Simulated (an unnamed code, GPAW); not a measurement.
# Angle-resolved view of the (111) face of CoSi2 (9-atom slab), part 3 of 3

Wanted: the bands by layer, the work function or ionisation potential, and valence spectra of the (111) face of CoSi2 (9-atom slab).

The unnamed code and GPAW 26.7.0; DFT, PBE, plane-wave PAW, default files, scalar-relativistic.

So far, work function, upper face (eV): step 3 (relaxing the atoms) 5.11.

## 4. Layer-resolved bands, DOS and potential (continued)

The intensity has structure finer than the step of the table below, so its rows give means over 0.5 eV, whole bins alone (the curve runs from -14.6 to 1.43 eV). Peaks (eV: height): Si K-beta -3.77: 99.9, -0.38: 75.4; Si K-beta, E along x -3.77: 108, -0.47: 77.1; Si K-beta, E along y -3.77: 108, -0.47: 77.1; Si K-beta, E along z -2.48: 91.4, -0.17: 73.0; Si L2,3 -7.38: 100.0, -0.17: 27.6.

Shapes are the site's partial DOS without matrix elements, which overweights lines from ligand s bands. Intensity against emission energy less the core level's binding energy, zero at the Fermi level; means over each step; values in % of the unpolarised maximum:

| emission energy less the core level's binding energy (eV) | Si K-beta | Si K-beta, E along x | Si K-beta, E along y | Si K-beta, E along z | Si L2,3 | Co L-alpha |
| --- | --- | --- | --- | --- | --- | --- |
| -14.0 | 1.74 | 1.74 | 1.74 | 1.73 | 3.63 | 0.219 |
| -13.5 | 2.27 | 2.26 | 2.26 | 2.30 | 5.62 | 0.244 |
| -13.0 | 3.18 | 3.14 | 3.14 | 3.28 | 10.1 | 0.276 |
| -12.5 | 4.65 | 4.59 | 4.59 | 4.77 | 17.3 | 0.318 |
| -12.0 | 6.71 | 6.64 | 6.64 | 6.83 | 25.1 | 0.374 |
| -11.5 | 9.18 | 9.13 | 9.13 | 9.28 | 33.6 | 0.452 |
| -11.0 | 11.7 | 11.9 | 11.9 | 11.4 | 40.5 | 0.557 |
| -10.5 | 14.3 | 14.6 | 14.6 | 13.8 | 47.8 | 0.710 |
| -10.0 | 17.0 | 17.2 | 17.2 | 16.6 | 57.9 | 0.917 |
| -9.5 | 19.1 | 19.6 | 19.6 | 18.2 | 67.3 | 1.15 |
| -9.0 | 20.8 | 21.9 | 21.9 | 18.7 | 72.9 | 1.42 |
| -8.5 | 22.8 | 24.5 | 24.5 | 19.5 | 79.5 | 1.82 |
| -8.0 | 25.2 | 26.3 | 26.3 | 22.9 | 79.5 | 2.44 |
| -7.5 | 28.7 | 28.8 | 28.8 | 28.5 | 94.4 | 3.39 |
| -7.0 | 28.7 | 29.8 | 29.8 | 26.5 | 82.8 | 4.17 |
| -6.5 | 29.5 | 31.0 | 31.0 | 26.4 | 62.4 | 4.85 |
| -6.0 | 37.6 | 37.5 | 37.5 | 37.7 | 52.9 | 5.82 |
| -5.5 | 47.5 | 46.8 | 46.8 | 48.9 | 43.7 | 7.12 |
| -5.0 | 56.2 | 57.3 | 57.3 | 54.0 | 27.3 | 9.13 |
| -4.5 | 74.1 | 76.6 | 76.6 | 69.0 | 24.5 | 14.1 |
| -4.0 | 95.4 | 102 | 102 | 82.5 | 25.3 | 22.9 |
| -3.5 | 93.1 | 100 | 100 | 78.5 | 20.7 | 29.2 |
| -3.0 | 78.0 | 78.3 | 78.3 | 77.3 | 21.8 | 34.7 |
| -2.5 | 76.2 | 69.8 | 69.8 | 88.7 | 24.2 | 51.1 |
| -2.0 | 69.4 | 65.1 | 65.1 | 77.8 | 17.0 | 77.1 |
| -1.5 | 61.7 | 60.6 | 60.6 | 63.4 | 17.9 | 96.3 |
| -1.0 | 65.4 | 69.1 | 69.1 | 57.1 | 20.0 | 69.7 |
| -0.5 | 73.0 | 75.7 | 75.7 | 64.4 | 17.7 | 42.2 |
| 0.0 | 53.6 | 48.2 | 48.2 | 55.1 | 15.8 | 22.6 |
| 0.5 | 16.5 | 14.9 | 14.9 | 16.5 | 1.21 | 7.63 |
| 1.0 | 7.39 | 7.06 | 7.06 | 7.26 | 0.878 | 3.89 |

Window up to 3.6 eV. Shell moments, by row:

```csv
element,shell,occupied states an atom,centre of occupied part (eV),rms width of occupied part (eV),centre up to the window's top (eV),rms width up to the window's top (eV)
Si,3s,1.303,-7.468,2.866,-5.536,4.677
Si,3p,2.624,-4.04,2.838,-2.554,3.6
Co,4s,0.6033,-6.677,4.036,-5.967,4.598
Co,4p*,0.3811,-2.369,2.394,-0.4187,2.933
Co,3d,8.145,-2.16,1.495,-1.697,1.911
```

Shapes are the site's partial DOS without matrix elements, which overweights lines from ligand s bands. Emission peaks, by row:

```csv
line,energy (eV),height (%)
Si K-beta,-7.3,29.54
Si K-beta,-3.8,100
Si K-beta,-2.45,77.27
Si K-beta,-0.3,75.71
"Si K-beta, E along x",-3.8,108.4
"Si K-beta, E along x",-0.45,77.2
"Si K-beta, E along y",-3.8,108.4
"Si K-beta, E along y",-0.45,77.2
"Si K-beta, E along z",-7.4,29.46
"Si K-beta, E along z",-3.95,84.04
"Si K-beta, E along z",-2.45,91.64
"Si K-beta, E along z",-0.2,73.71
"Si L2,3",-8.5,80.39
"Si L2,3",-7.35,100
"Si L2,3",-5.85,53.54
"Si L2,3",-4.1,26.15
"Si L2,3",-2.5,25.84
"Si L2,3",-1.25,21.05
"Si L2,3",-0.15,28.12
Co L-alpha,-1.5,100
```

The spectra weight each projected shell by its atomic cross section (Dirac–Hartree–Slater) and angular factor, for unpolarised light with the analyser at 90° from the beam. Broadening, on top of any smearing of the DOS itself: a Gaussian of 0.15 eV and a Lorentzian of 0.05 eV plus 0.08 times the binding energy (full widths), Fermi edge at 300 K. Each atom is damped by exp[−depth/(λ cos θ)], θ = 60° from the normal, λ from the universal curve. Curves are cut 10 eV under the photon energy, above any shell that the free atom's threshold puts out of reach, or at the lower edge of the window: 11.2 eV at 21.2 eV, 14.6 eV at 150 eV, 14.6 eV at 1253.6 eV, 14.6 eV at 1486.7 eV and 14.6 eV at 9251.7 eV. A star in tables and legends marks shells that hold the states left over by the projection (2.0 % of the filled ones), a stand-in for orbitals that the files don't project on. Dipole terms alone, which is rough above 3 keV; no background, satellites or final-state effects.

How the area divides among the shells (%):

```
shell  21.2 eV  150 eV  1253.6 eV  1486.7 eV  9251.7 eV
Si 3s      6.9     3.5       21.6       25.5       66.5
Si 3p     13.3     5.4        7.1        7.1        2.9
Co 4s      0.5     0.3        3.0        3.8       19.6
Co 3d     78.7    90.7       67.9       63.2       10.4
```

Cross sections used, in Mb an electron:

```
shell  21.2 eV  150 eV  1253.6 eV  1486.7 eV  9251.7 eV
Si 3s     0.13   0.041     7.8e-4     5.3e-4     4.8e-6
Si 3p     0.15   0.034     1.5e-4     8.8e-5     1.4e-7
Co 4s    0.043   0.015     4.7e-4     3.4e-4     6.1e-6
Co 3d     0.70    0.42     9.5e-4     5.2e-4     3.3e-7
```

Regions along c: top from 11.9 to 18.1 Å, middle from 8.8 to 11.9 Å.

States with weight above 0.08 nearest the zero at K of the zone, within the window kept, -7.8 to 3.8 eV (levels that the program groups as degenerate share a row):

```
E (eV)  weight, total  weight, top  weight, middle  spin
 -1.19           2.00         0.30            1.40  down
 -1.19           2.00         0.30            1.40    up
 -1.16           1.00         0.46            0.08  down
 -1.16           1.00         0.46            0.08    up
 -0.56           1.00         0.42            0.16  down
 -0.56           1.00         0.42            0.16    up
  0.21           2.00         0.70            0.60  down
  0.21           2.00         0.70            0.60    up
  0.97           2.00         0.97            0.07  down
  0.97           2.00         0.97            0.07    up
```

The largest force component on a free atom is 0.007 eV/Å, so the atoms are at rest for these settings too. The starting moments died away, so the state found is non-magnetic. At the Fermi level the DOS is 7.21 states/eV a cell, and on the broadened curves Si 3p holds 46 % of the total there.

## 5. GPAW: core holes

This step: DFT, PBE, PAW datasets of GPAW, plane waves, scalar-relativistic (GPAW 26.7.0).

System of this step: CoSi2. The cell holds 36 atoms: 24 Si and 12 Co. Its edges and angles: a = 7.575 Å, b = 7.575 Å, c = 20.731 Å, α = 90.0°, β = 90.0°, γ = 60.0°. It derives from CoSi2. How the cell was made: stoichiometric; both faces alike. Regions: L1, 4 atoms (4 Si); L2, 4 atoms (4 Co); L3, 4 atoms (4 Si); mid, 12 atoms (8 Si and 4 Co); rest, 12 atoms (8 Si and 4 Co). Vacuum lies along c.

Core holes in GPAW use datasets generated with one core electron removed, a separate route to the same levels.

run.py reads:

```python
import json
import numpy as np
from ase import Atoms
from ase.parallel import paropen
from gpaw import GPAW, PW, FermiDirac, Mixer, MixerDif, setup_paths

setup_paths.insert(0, '.')
atoms = Atoms(['Si', 'Si', 'Si', 'Si', 'Co', 'Co', 'Co', 'Co', 'Si', 'Si', 'Si', 'Si', 'Si', 'Si', 'Si', 'Si', 'Co', 'Co', 'Co', 'Co', 'Si', 'Si', 'Si', 'Si', 'Si', 'Si', 'Si', 'Si', 'Co', 'Co', 'Co', 'Co', 'Si', 'Si', 'Si', 'Si'],
              cell=[[7.574528, 0.0, 0.0], [3.787264, 6.559734, 0.0], [0.0, 0.0, 20.73072]],
              scaled_positions=[[0.333333, 0.333333, 0.681874], [0.333333, 0.833333, 0.681874], [0.833333, 0.333333, 0.681874], [0.833333, 0.833333, 0.681874], [0.5, 0.0, 0.649427], [0.5, 0.5, 0.649427], [1.0, 0.0, 0.649427], [1.0, 0.5, 0.649427], [0.166667, 0.166667, 0.611689], [0.166667, 0.666667, 0.611689], [0.666667, 0.166667, 0.611689], [0.666667, 0.666667, 0.611689], [0.5, 0.0, 0.537291], [0.5, 0.5, 0.537291], [1.0, 0.0, 0.537291], [1.0, 0.5, 0.537291], [0.166667, 0.166667, 0.5], [0.166667, 0.666667, 0.5], [0.666667, 0.166667, 0.5], [0.666667, 0.666667, 0.5], [0.333333, 0.333333, 0.462709], [0.333333, 0.833333, 0.462709], [0.833333, 0.333333, 0.462709], [0.833333, 0.833333, 0.462709], [0.166667, 0.166667, 0.388311], [0.166667, 0.666667, 0.388311], [0.666667, 0.166667, 0.388311], [0.666667, 0.666667, 0.388311], [0.333333, 0.333333, 0.350573], [0.333333, 0.833333, 0.350573], [0.833333, 0.333333, 0.350573], [0.833333, 0.833333, 0.350573], [0.5, -0.0, 0.318126], [0.5, 0.5, 0.318126], [1.0, -0.0, 0.318126], [1.0, 0.5, 0.318126]],
              pbc=(True, True, True),
              magmoms=[0.0, 0.0, 0.0, 0.0, 2.0, 2.0, 2.0, 2.0, 0.0, 0.0, 0.0, 0.0, 0.0, 0.0, 0.0, 0.0, 2.0, 2.0, 2.0, 2.0, 0.0, 0.0, 0.0, 0.0, 0.0, 0.0, 0.0, 0.0, 2.0, 2.0, 2.0, 2.0, 0.0, 0.0, 0.0, 0.0])
params = dict(mode=PW(420),
              xc='PBE',
              kpts={'size': (6, 6, 1), 'gamma': True},
              occupations=FermiDirac(0.05),
              nbands=-9,
              maxiter=200,
              txt='gs.txt',
              mixer=MixerDif(0.05, 8, 80))
atoms.calc = calc = GPAW(**params)
atoms.get_potential_energy()
ef = calc.get_fermi_level()
nk, ns = len(calc.get_ibz_k_points()), calc.get_number_of_spins()
out = dict(free=atoms.get_potential_energy(force_consistent=True), ef=ef, nel=calc.get_number_of_electrons(), cell=atoms.cell[:], frac=atoms.get_scaled_positions(wrap=False),
           eig=[[calc.get_eigenvalues(k, s) for k in range(nk)] for s in range(ns)], forces=atoms.get_forces(apply_constraint=False), moments=atoms.get_magnetic_moments())
out['v'] = calc.get_electrostatic_potential().mean(axis=(0, 1))
out['site_potential'] = calc.get_atomic_electrostatic_potentials()
e0 = out['free'] + calc.get_reference_energy()
out['levels'] = {}
for i in [0, 4, 8, 16]:
    hole = atoms.copy()
    hole.calc = GPAW(**{**params, 'charge': -1, 'txt': f'hole{i}.txt', 'setups': {**params.get('setups', {}), i: 'hole' + params.get('setups', {}).get(atoms[i].symbol, '')}})
    out['levels'][i] = hole.get_potential_energy(force_consistent=True) + hole.calc.get_reference_energy() - e0
    with paropen('out.json', 'w') as f:
        json.dump(out, f, default=lambda a: a.tolist())
```

Launch:

```console
> gpaw-setup -f PBE Si > setup.log
> gpaw-setup -f PBE Co > setup.log
> gpaw-setup -f PBE --core-hole=2p,1.0 --name=hole Co > setup.log
> gpaw-setup -f PBE --core-hole=2p,1.0 --name=hole Si > setup.log
> OMP_NUM_THREADS=1 mpirun -n 8 gpaw python run.py > run.log
```

Numbers of over 12 decimals in the logs are rounded to 6 here.

Log:

```text
__  _  _
 | _ |_)|_||  |
 |__||  | ||/\| - 26.7.0

units:  Angstrom and eV
cores:  8
OpenMP: True

Versions:

Paths:

Git-hashes:

OMP_NUM_THREADS: 1

Environment variables:
  GPAW_CPUPY:          False
  GPAW_DEBUG:          False
  GPAW_MPI_BACKEND:    cgpaw
  GPAW_MPI_OPTIONS:    None
  GPAW_NO_C_EXTENSION: False
  GPAW_NO_GPU_MPI:     False
  GPAW_TRACE:          False
  GPAW_USE_GPUS:       False

Input parameters:
  mode=PW(ecut=420.0),
  kpts=MonkhorstPack(size=(6, 6, 1), gamma=True),
  maxiter=200,
  mixer=Pulay(name='pulay', nmaxold=8, beta=0.05, weight=80, sigma=0.015, g_ss=None),
  nbands=-9,
  occupations=Occupations(name='fermi-dirac', width=0.05, fixmagmom=False),
  xc=XC(name='PBE')

Diagonalizing LCAO Hamiltonian
Converting LCAO to pw mode

                    Si       Si

             Sii  Co  SiSi  Co

        Si  Co   Si  Co
              Co  SiSi  Co  Sii

        Co  Sii  Co  Sii
              Si    Co  Si   Co

        Si   Co  Sii  Co    Si

            Si       Si

Atoms  # Å, Bohr magnetons
|    | symbol |        x |        y |         z |    initial magnetic moments |
|----|--------|----------|----------|-----------|-----------------------------|
|  0 |     Si | 3.787260 | 2.186576 | 14.135739 | ( 0.0000,  0.0000,  0.0000) |
|  1 |     Si | 5.680892 | 5.466443 | 14.135739 | ( 0.0000,  0.0000,  0.0000) |
|  2 |     Si | 7.574524 | 2.186576 | 14.135739 | ( 0.0000,  0.0000,  0.0000) |
[...]
|  4 |     Co | 3.787264 | 0.000000 | 13.463089 | ( 0.0000,  0.0000,  2.0000) |
|  5 |     Co | 5.680896 | 3.279867 | 13.463089 | ( 0.0000,  0.0000,  2.0000) |
|  6 |     Co | 7.574528 | 0.000000 | 13.463089 | ( 0.0000,  0.0000,  2.0000) |
[...]
| 30 |     Co | 7.574524 | 2.186576 |  7.267631 | ( 0.0000,  0.0000,  2.0000) |
| 31 |     Co | 9.468156 | 5.466443 |  7.267631 | ( 0.0000,  0.0000,  2.0000) |
[...]
| 34 |     Si | 7.574528 | 0.000000 |  6.594981 | ( 0.0000,  0.0000,  0.0000) |
| 35 |     Si | 9.468160 | 3.279867 |  6.594981 | ( 0.0000,  0.0000,  0.0000) |

Unit cell  # Å
| periodic |        x |        y |         z |   lengths |    angles |
|----------|----------|----------|-----------|-----------|-----------|
|      yes | 7.574528 | 0.000000 |  0.000000 |  7.574528 | 90.000000 |
|      yes | 3.787264 | 6.559734 |  0.000000 |  7.574528 | 90.000000 |
|      yes | 0.000000 | 0.000000 | 20.730720 | 20.730720 | 60.000001 |

Number of symmetries: 1
Symmetry operations  # r_c * U_cc + t_c -> r_c
|   | kind |            matrix            |
|---|------|------------------------------|
| 0 |  E   |  1, 0, 0,  0, 1, 0,  0, 0, 1 |

BZ-sampling:
  Number of BZ points: 36
  Number of IBZ points: 20

  Monkhorst-Pack size: [6, 6, 1]
[...]
Fourier metric: weight=80, sigma=0.015

occupation numbers:
  Fermi-Dirac:
    width: 0.0500  # eV

poisson solver:
  ecut: 3360.0  # eV

xc functional:
  name: PBE with 2 nearest neighbor stencil

convergence criteria:
- Maximum [total energy] change in last 3 cyles: 0.0005 eV / valence electron
- Maximum integral of absolute [dens]ity change: 0.0001 electrons / valence electron
- Maximum integral of absolute [eigenst]ate change: 4e-08 eV^2 / valence electron
maximum number of iterations: 200

SCF iterations
|iter     |      energy | eigst |  dens |  magmom |
|---------|-------------|-------|-------|---------|
|iter:   1| -239.703524 | +0.78 |       | +24.0526|
|iter:   2| -233.563674 | -0.32 | -0.61 | +23.1560|
|iter:   3| -231.016539 | -0.62 | -0.72 | +21.6942|
|iter:   4| -230.674052 | -1.52 | -0.81 | +19.7377|
[...]
|iter:  11| -232.469686c| -4.02 | -1.58 |  +6.3320|
|iter:  12| -232.755864 | -1.80 | -1.57 |  +3.1055|
|iter:  13| -232.756245 | -3.06 | -1.87 |  +2.9310|
|iter:  14| -232.775029c| -3.26 | -1.95 |  +2.5553|
|iter:  15| -232.809106c| -2.85 | -1.99 |  +1.9286|
[...]
|iter:  35| -232.835396c| -6.74 | -3.87 |  -0.0043|
|iter:  36| -232.835401c| -7.11 | -3.99 |  -0.0001|
|iter:  37| -232.835404c| -7.46c| -4.10c|  -0.0053|

Converged in 37 steps
Energy contributions relative to reference atoms: (reference = -644104.794174)

Energy contributions:
  Kinetic:         212.650371
  Coulomb:        -162.476158
  Zero:              4.436698
  External:          0.000000
  Xc:             -287.324328
  Entropy:          -0.243975
  Spinorbit:         0.000000
  ----------------------------
  Free energy:    -232.957392
  Extrapolated:   -232.835404

dipole moment: (-159.600786, -92.145561, -0.000427)  # |e|*Ang

Total magnetic moment: (0.000000, 0.000000, -0.005306)

Local magnetic moments
|        x |        y |         z |
|----------|----------|-----------|
| 0.000000 | 0.000000 | -0.000003 |  # Si   0
| 0.000000 | 0.000000 | -0.000003 |  # Si   1
| 0.000000 | 0.000000 | -0.000003 |  # Si   2
[...]
Fermi level: 1.462
Eigenvalues  # (at kpt = [0.000, 0.000, 0.000])
| band index |      eig [eV] | occ [0-1] |      eig [eV] | occ [0-1] |
|------------|---------------|-----------|---------------|-----------|
|          0 |       -11.319 |     1.000 |       -11.318 |     1.000 |
|        ... |               |           |               |           |
|         93 |         0.711 |     1.000 |         0.711 |     1.000 |
|         94 |         0.711 |     1.000 |         0.711 |     1.000 |
[...]
|        108 |         3.171 |     0.000 |         3.171 |     0.000 |
|        ... |               |           |               |           |
|        122 |         4.433 |     0.000 |         4.433 |     0.000 |

No gap
No difference between direct/indirect transitions

Forces  # eV/Ang
|        x |        y |        z |
|----------|----------|----------|
[...]
| -0.00002 | -0.00000 | -0.05661 |  # Si  34
| -0.00001 | -0.00001 | -0.05659 |  # Si  35

```

The run was cut off at its time limit.

## 6. Outcome

```
work function                                                                : 5.11 eV
Co 3d centre of the filled part above −10 eV, from the plotted curve, middle : -2.32 eV
```

In words: The Fermi level of the (111) face of CoSi2 (9-atom slab) lies 5.11 eV below the vacuum. Only the strongest levels a point were stored, too few to count surface states. At 21.2 eV the valence spectrum has its highest listed peaks within 10.8 eV at 0.2 eV (Co 3d), 1.4 eV (Co 3d) and 3.6 eV (Co 3d). At 1486.7 eV the valence spectrum has its highest listed peaks within 13 eV at 0.2 eV (Co 3d), 1.4 eV (Co 3d) and 3.7 eV (Co 3d). The shell named is the one with most of the intensity, cross sections included, not always the one with most states there. In the main run, from 1486.7 eV towards hard X-rays the Si 3s share grows by 41 points, as its cross section falls more slowly with photon energy than those of the shells it gains on. Small or evenly spaced maxima in the DOS and spectra can be ripples of the k-mesh or the slab's few quantum-well levels. The slab's own atoms span 7.5 Å, so bulk bands appear as a few quantum-well levels, and states of the two faces can mix.

[Logs are printed without paths, hosts, clocks, repeated set-up lines and the standing remarks that a program may print on its own settings, such as how far it seeks lower states.]

[Hosts, paths, dates, database ids (printed as entryN), source tags and the programs' standing remarks are cut or masked in the printed files.]

[Maps of the electrostatic potential energy from the unnamed code leave out the sawtooth potential of an applied field or a dipole correction, so their vacuum need not be flat; work functions include it.]
